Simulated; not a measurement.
Consider BiP (model structure).

The cell holds 2 atoms: 1 Bi and 1 P. Cell: a = 3.882 Å, b = 3.882 Å, c = 26.508 Å, α = 90.0°, β = 90.0°, γ = 60.0°. All As replaced by Bi in a single layer of AsP. Vacuum lies along c.

```xyz
2
Lattice="3.8823 0.0000 0.0000 1.9411 3.3622 0.0000 0.0000 0.0000 26.5076" Properties=species:S:1:pos:R:3
Bi    3.8823    2.2414    9.3442
P     0.0000    0.0000    7.8695
```

Method: DFT, LDA, plane-wave PAW, default files, scalar-relativistic, independent-particle optical response without local fields. Run with response mesh 15×15×1, line width 0.15 eV, cutoff 420 eV, fixed occupations, geometry relaxed. Values taken over the cell's volume include its vacuum. Excitons and phonon-assisted transitions are missing, and so are local fields; LDA gaps are as a rule too small, which pulls the onset down and the polarisability up, while the missing spin-orbit coupling works the other way with such heavy atoms.

Question: Predict the absorbance of the free sheet against photon energy.

Light drives vertical transitions, so the absorption sets in only above the least direct gap, 1.33 eV, apart from the broadening. Distinct peaks of the absorbance of the free sheet, E ∥ x or y stand at 2.55, 3.40 and 7.30 eV; the one at 3.4 eV is strongest. It passes 3 % of its top at 1.25 eV.

The absorbance of the free sheet, E ∥ x or y has structure finer than the step of the table below, so its rows give means over 0.5 eV, whole bins alone (the curve runs from 0 to 10 eV). Peaks (eV: height): 2.55: 18.2, 3.40: 18.8, 7.30: 5.43.

Absorbance of the free sheet, E ∥ x or y against photon energy; means over each step:

photon energy (eV), absorbance of the free sheet, E ∥ x or y (%) and a bar:
```
      0.5        0.0 
      1.0        0.1 
      1.5        2.3 ####
      2.0        6.5 ############
      2.5       15.2 ###########################
      3.0       13.2 ########################
      3.5       16.8 ##############################
      4.0       13.4 ########################
      4.5       12.1 ######################
      5.0       10.3 ##################
      5.5        6.1 ###########
      6.0        3.1 #####
      6.5        3.1 ######
      7.0        4.0 #######
      7.5        4.4 ########
      8.0        3.5 ######
      8.5        2.8 #####
      9.0        3.2 ######
      9.5        4.0 #######
```

Measured cost: 14 s on 4 threads of Intel Xeon 6975P-C (Granite Rapids), shared host (SCF and optical response, LDA, BiP, 2 atoms, k-mesh 8×8×1, cutoff 420 eV, dense mesh 15×15×1).

[Logs are printed without paths, hosts, clocks, repeated set-up lines and the standing remarks that a program may print on its own settings, such as how far it seeks lower states.]

[Hosts, paths, dates, database ids (printed as entryN), source tags and the programs' standing remarks are cut or masked in the printed files.]
